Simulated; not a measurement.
# Polymorphs of MgTe told apart by optics

Method, alike for all: unnamed code, PBE, independent particles, without spin-orbit coupling, line width 0.1 eV (Gaussian).

Structure 1:

The structure is cubic, space group F-43m (No. 216). The conventional cell has a = 6.464 Å, b = 6.464 Å, c = 6.464 Å, α = 90.00°, β = 90.00°, γ = 90.00°. Te on site d has 4 Mg at 2.80 Å as nearest neighbours. Around Mg on site a lie 4 Te at 2.80 Å.

Structure 2:

The structure is hexagonal, space group P6_3mc (No. 186). The conventional cell has a = 4.520 Å, b = 4.520 Å, c = 7.330 Å, α = 90.00°, β = 90.00°, γ = 120.00°. Around Te on site b lie 4 Mg at 2.74 to 2.82 Å. Mg on site b has 4 Te at 2.74 to 2.82 Å as nearest neighbours.

Spectrum A:

```tsv
E (eV)	Im ε
0.00	0.00
0.50	0.00
1.00	0.00
1.50	0.00
2.00	0.00
2.50	0.00
3.00	0.65
3.50	1.24
4.00	6.93
4.50	20.20
5.00	9.87
5.50	9.95
6.00	8.97
6.50	7.44
7.00	5.11
7.50	3.41
8.00	2.77
```

Spectrum B:

```tsv
E (eV)	Im ε
0.00	0.00
0.50	0.00
1.00	0.00
1.50	0.00
2.00	0.00
2.50	0.36
3.00	1.07
3.50	2.02
4.00	7.46
4.50	17.51
5.00	11.04
5.50	6.44
6.00	9.97
6.50	6.56
7.00	4.05
7.50	3.14
8.00	2.48
```

Match each spectrum to its structure.

B is structure 1 (F-43m, 33.8 Å³ an atom): least direct gap 2.42 eV, ε∞ = 6.05 along the first axis, strongest peak along the first axis at 4.63 eV. A is structure 2 (P6_3mc, 32.4 Å³ an atom): least direct gap 2.56 eV, ε∞ = 6.03 along the first axis, strongest peak along the first axis at 4.57 eV.

Wall times in the study that this comes from, which may hold more runs than are used here (PBE, MgTe, cutoff 420 eV), on shared hosts:

| run | atoms | k-mesh | dense mesh | hardware | wall time |
| --- | --- | --- | --- | --- | --- |
| SCF and bands | 2 | 7×7×7 | – | 4 threads of AMD EPYC (Zen 3) | 4.5 s |
| SCF and optical response | 2 | 7×7×7 | 6×6×6 | 4 threads of AMD EPYC (Zen 3) | 13 s |
| SCF and bands | 4 | 6×6×3 | – | 4 threads of AMD EPYC 7R13 (Zen 3) | 3.4 s |
| SCF and optical response | 4 | 6×6×3 | 9×9×4 | 4 threads of AMD EPYC 7R13 (Zen 3) | 64 s |

[Logs are printed without paths, hosts, clocks, repeated set-up lines and the standing remarks that a program may print on its own settings, such as how far it seeks lower states.]
